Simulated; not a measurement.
# H_i (antibonding, by B) (0) in a 96-atom cell of B (R-3m), part 2 of 2

Aim: the structure, spin and electronic states of H_i (antibonding, by B) in B (R-3m) with charge 0. The model is a cell of 96 host atoms with 1 H put in.

Plane-wave PAW DFT, PBEsol; relaxation and single points of a defect supercell.

So far. Step 2 (Geometry, PBEsol): Among the atoms that came to bonding distance: B18–H97 1.32 Å (from 1.80).

### Step 3. Levels and charges at this geometry

Level of this step: plane-wave PAW DFT, PBEsol; single point of a neutral defect supercell on the structure relaxed with PBEsol.

Defect states can disperse in a cell of this size, so the energy is taken again at a 2×2×2 shifted mesh, on the relaxed structure. This run also reports how far each state near the gap is spread, and the spin density at the nuclei.

The sampling is now a 2×2×2 shifted mesh.

Input file q0_M1.point/input.yaml:

```yaml
crystal:
  checkpoint: "../q0_M1.relax.run"
  host: checkpoint
basis:
  ecutwfc: 420
  xc_grid: 2
hamiltonian:
  xc: pbesol
kpoints:
  mp_grid: { grid: [2, 2, 2], shift: [0.5, 0.5, 0.5] }
magnetization:
  spin_polarized: true
  initial_magnetization: 1
  spin_locking: { lock_magnetization: hard }
scf:
  occupations: { method: fermi_dirac, width: 0.01 }
  max_iter: 60
output:
  forces: true
  eigenvalues: true
  charged_corrections:
    epsilon: [10.4, 10.4, 7.74]
    static_epsilon: [10.57, 10.57, 7.78]
    defect_position: [0.514548, 0.514548, 0.475133]
  eigenstates: { localisation: true }
  populations: true
  efg: {}
checkpoint:
  read: "../q0_M1.relax.run"
  write: "../q0_M1.point.run"
  compress: false
  write_wavefunctions: false
  write_every: 100000
```

Started as:

```console
dft run input.yaml --threads 2 --pin off --max-ram 3768MiB --backend cpu --events-out ev --progress --plain --runs-dir out
```

Numbers of over 12 decimals in the logs are rounded to 6 here.

What it wrote:

```text
[...]
crystal.checkpoint: the structure is that of <dir>, a `relax` run, at its step 30: its result, under pbesol at a charge of 0 e; 97 atoms read, 0 with a starting moment; crystal.structure_sha256 for this input is
[...]
Crystal: 97 atoms, lattice volume = 686.459 Å³
Basis set: ecut = 420 eV, 13449 PW (Γ), exchange–correlation on 144×144×144 points (8 copies of the dense FFT grid, shifted against one another)
Bands: 242, of which v1, the nominal top of the filled ones, is band 145 counted from 1 (144 counted from 0)
Symmetry: 1 space group operations
[...]
k-points: 4 of 8 (time reversal used)
[...]
Stability of the state it starts from, as read at its close in the collinear treatment: not read negative (Ritz values of 1 − χ₀K, real part plus size of imaginary part, from 0.90 to 1.8, by its mixing steps under no symmetry); [...]
Starting moments: Σ|m| = 1 μB on 97 of 97 sites; this step starts from the density that it was given
[...]
iter 1 solved again at ethr=6.45e-5 eV; its pass at ethr=3.10e-3 eV (dr2=1.86e-1 eV) is discarded
[...]
SCF iter   8: F=-14667.171562 eV  HF=-14667.171562 eV  |F-HF|=2.30e-9  |Δ(HF+E_count)|=   1.16e-8  Δρ=2.87e-7 (↑2.87e-7 ↓2.73e-7)  dr2=6.40e-9  dr2_m=1.75e-11  M=1.000 μB ∫|m|=1.008 μB  ethr=2.29e-11  ⟨swp⟩=3.0  Hψ=3452  notcnv=0
SCF 1 converged in 8 iterations: F = -14667.171562 eV  dr2 = 6.40e-9
[...]
SCF converged after 8 iterations
[...]
Magnetization: 1.0000 μB (145.0000 up, 144.0000 down)
Absolute magnetization: 1.0085 μB (∫|ρ↑−ρ↓|, with the PAW one-centre terms)
[...]
Per-site moments (μB) at R_I (Å): [(0.00215949, 0.689532), (0.00375919, 0.690525), (0.00376275, 0.690563), [... 94 left out ...]
Free energy (F): -14667.171562 eV
[...]
Internal energy: -14667.170529 eV  (E = F + TS)
E sigma→0 (E₀):  -14667.171045 eV
Entropy (-TS):   -0.001033 eV (-0.011 meV/atom)
Fermi energy:    10.619578 (↑ 10.662596, ↓ 9.860674) eV
[...]
--- Forces (eV/Å), atoms counted from 1 ---
  atom   1  B     -0.31978604     0.18269680    -0.26754778
  atom   2  B      0.03844559    -0.21344911    -0.28055566
  [... 26 atoms left out ...]
  atom  29  B      0.18510641    -0.11707194     0.16796041
  [... 5 atoms left out ...]
  atom  35  B     -0.21003329     0.12619745    -0.03309711
  [... 3 atoms left out ...]
  atom  39  B      0.20634847     0.02806496    -0.20114751
  [... 12 atoms left out ...]
  atom  52  B     -0.17470471     0.02385511     0.11295866
  [... 5 atoms left out ...]
  atom  58  B      0.19574071     0.02257789    -0.10961663
  [... 2 atoms left out ...]
  atom  61  B     -0.24592086     0.14587903    -0.26777355
  [... 5 atoms left out ...]
  atom  67  B      0.28711181    -0.16782048     0.00359263
  [... 6 atoms left out ...]
  atom  74  B      0.08231674    -0.20111030    -0.20738357
  [... 5 atoms left out ...]
  atom  80  B     -0.06795679     0.26056798     0.09455470
  [... 16 atoms left out ...]
  atom  97  H      0.01424843    -0.00358652     0.42644001
  max |Σ_I F_I| component: 7.69e-6 eV/Å
--- PAW observables at the nuclei: V_zz in 10²¹ V/m², potentials from the cell's mean, atoms counted from 1 ---
  [... 56 lines on atoms farther from the defect left out ...]
  atom  29  B  V_zz =    -1.940556   η = 0.3144   by run symmetry: allowed
            electrostatic potential = -325.466512 V   contact ρ = 482.169679 e/Å³   contact ρ_s (e/Å³): all electrons +0.009252, valence +0.021850
  [... 10 lines on atoms farther from the defect left out ...]
  atom  35  B  V_zz =    -0.780644   η = 0.6428   by run symmetry: allowed
[...]
atom  39  B  V_zz =    -1.407329   η = 0.3554   by run symmetry: allowed
[...]
atom  52  B  V_zz =    -1.828512   η = 0.3695   by run symmetry: allowed
[...]
atom  58  B  V_zz =    -0.566562   η = 0.9661   by run symmetry: allowed
[...]
atom  61  B  V_zz =    -1.399095   η = 0.4745   by run symmetry: allowed
[...]
atom  67  B  V_zz =    -0.741132   η = 0.6269   by run symmetry: allowed
[...]
atom  74  B  V_zz =    -1.406233   η = 0.3591   by run symmetry: allowed
[...]
atom  80  B  V_zz =    +0.557372   η = 0.9113   by run symmetry: allowed
[...]
atom  97  H  V_zz =    -0.418206   η = 0.6483   by run symmetry: allowed
[...]
--- Band table (eV; the first three rows and the last of 8) ---
[...]
[... further k-points left out ...]
--- Löwdin populations: 97 sites ---
  site symbol       q [e]    m [muB]
     0      B      3.0289     0.0043
     1      B      3.0342     0.0092
  [... 26 atoms left out ...]
    28      B      3.0210     0.0274
  [... 5 atoms left out ...]
    34      B      2.9485     0.0146
  [... 3 atoms left out ...]
    38      B      3.0523     0.0155
  [... 12 atoms left out ...]
    51      B      3.0177     0.0160
  [... 5 atoms left out ...]
    57      B      2.9557     0.0205
  [... 2 atoms left out ...]
    60      B      3.0527     0.0193
  [... 5 atoms left out ...]
    66      B      2.9528     0.0200
  [... 6 atoms left out ...]
    73      B      3.0525     0.0157
  [... 5 atoms left out ...]
    79      B      2.9597     0.0322
  [... 16 atoms left out ...]
    96      H      0.6632     0.0035
  spilling = 0.006345 (of n_electrons = 289.000000)
```

It took 4.9 min on 2 threads of Arm Neoverse V1, shared host; peak memory 2.6 GiB; 9.6 min of CPU time.

Under PBEsol at a 2×2×2 shifted mesh the largest force component on this structure is 0.43 eV/Å, so it isn't at rest in these settings.

From eigenstates.tsv, first k-point; energies on the run's zero. The participation number counts the atoms that a state is spread over, of 97; bands count from 0.

```csv
spin,band,energy (eV),occupation,participation,largest share on,share
down,138,8.029,1.00,45.7,B39,0.05
down,139,8.303,1.00,36.4,B1,0.07
down,140,8.338,1.00,35.9,B40,0.05
down,141,8.369,1.00,40.5,B42,0.04
down,142,8.880,1.00,71.1,B11,0.02
down,143,9.145,1.00,66.7,B34,0.02
down,144,10.577,0.00,79.2,B45,0.02
down,145,10.662,0.00,85.4,B67,0.02
down,146,10.716,0.00,85.4,B67,0.02
down,147,10.789,0.00,85.0,B12,0.02
down,148,10.911,0.00,77.3,B48,0.02
up,140,8.328,1.00,36.0,B40,0.05
up,141,8.357,1.00,40.8,B42,0.04
up,142,8.869,1.00,72.6,B11,0.02
up,143,9.130,1.00,67.9,B34,0.02
up,144,10.517,1.00,74.7,B45,0.03
up,145,10.629,0.97,84.8,B67,0.02
up,146,10.693,0.05,84.1,B67,0.02
up,147,10.770,0.00,85.9,B12,0.02
up,148,10.887,0.00,74.2,B48,0.02
up,149,10.983,0.00,80.7,B83,0.02
up,150,11.021,0.00,82.8,B35,0.02
```

Valence electrons by atom (Löwdin), nearest atoms first, with the excess over far atoms of the same element, which can also hold differences between inequivalent host sites (the log counts sites from 0):

```csv
atom,distance from the centre (Å),electrons,excess
H97,0.63,0.663,-
B80,1.54,2.960,-0.010
B74,1.60,3.052,0.083
B35,1.64,2.948,-0.021
B58,1.65,2.956,-0.014
B52,1.65,3.018,0.048
B29,1.66,3.021,0.051
B39,1.80,3.052,0.083
```

The atoms' spheres hold 0.40 of the 1 μB, none over 0.02 μB.

Contact couplings A = (2/3) μ0 ge μB gN μN ρs / (2S h), for each element's most abundant magnetic isotope:

```csv
atom,isotope,distance from the centre (Å),contact spin density (e/Å³),A (MHz)
B43,11B,3.61,0.113,23.9
B67,11B,1.85,0.112,23.7
B79,11B,3.35,0.111,23.6
B7,11B,5.02,0.102,21.7
B35,11B,1.64,0.102,21.6
B95,11B,4.95,0.0959,20.4
B59,11B,3.52,0.0853,18.1
B23,11B,3.77,0.0846,18.0
B44,11B,3.71,0.0582,12.4
B81,11B,3.35,0.0566,12.0
```

From the caveats of place-levels on the PBEsol run of this state at a 2×2×2 shifted mesh, each cut to its opening words:

- charge 0 (1 μB): its moments are held at its close (magnetization.spin_locking), by a field of 0.043 eV a Bohr magneton, and its energy and levels are of the state that this [...]

### Step 4. What came out

```json
{
 "charge": "0",
 "total moment": "1.00 μB, locked in the input",
 "energy gained in the first finished relaxation of this state as set up": "7.78 eV, from the start as set up",
 "largest displacement from the places given at the start": "0.63 Å",
 "neighbours of H97": "B 1.31, B 1.32, B 1.32, B 1.76, B 1.77, B 1.78 Å",
 "states at the filling edge": "highest filled above lowest empty"
}
```

In words: At charge 0 the cell relaxes by 7.78 eV from its start (a figure that depends in part on that start) in its first finished relaxation; after the last one (PBEsol) atoms stand up to 0.63 Å from the places given at the start. place-levels (PBEsol) holds charge 0 at 1 μB. The energy fell by 7.784 eV from the randomly displaced start; against the sites as typed, H97 ends farthest off, by 0.63 Å, once the mean shift is taken out. H97 ends 0.63 Å from where it was put, so the defect's name tells the start alone. Under PBEsol at a 2×2×2 shifted mesh, the highest filled level lies above the lowest empty one, over k-points or spin channels, under a smearing of 0.01 eV. Under PBEsol the spin or a carrier reads as spread out; as far as it is, those hyperfine couplings shrink as the cell grows and aren't those of a centre alone. What this leaves open: PBEsol makes the gap too small and tends to spread out bound carriers; force components of up to 0.43 eV/Å remain in a run at the final settings.

[Logs are printed without paths, hosts, clocks, repeated set-up lines and the standing remarks that a program may print on its own settings, such as how far it seeks lower states.]

[Hosts, paths, dates, database ids (printed as entryN), source tags and the programs' standing remarks are cut or masked in the printed files.]

[A defect's name tells the site on which it was built; relaxed atoms can leave that site.]

[For some hosts the program warned that the k-mesh of the response run may be too coarse for force constants and the static dielectric constant; such warnings are not shown here.]
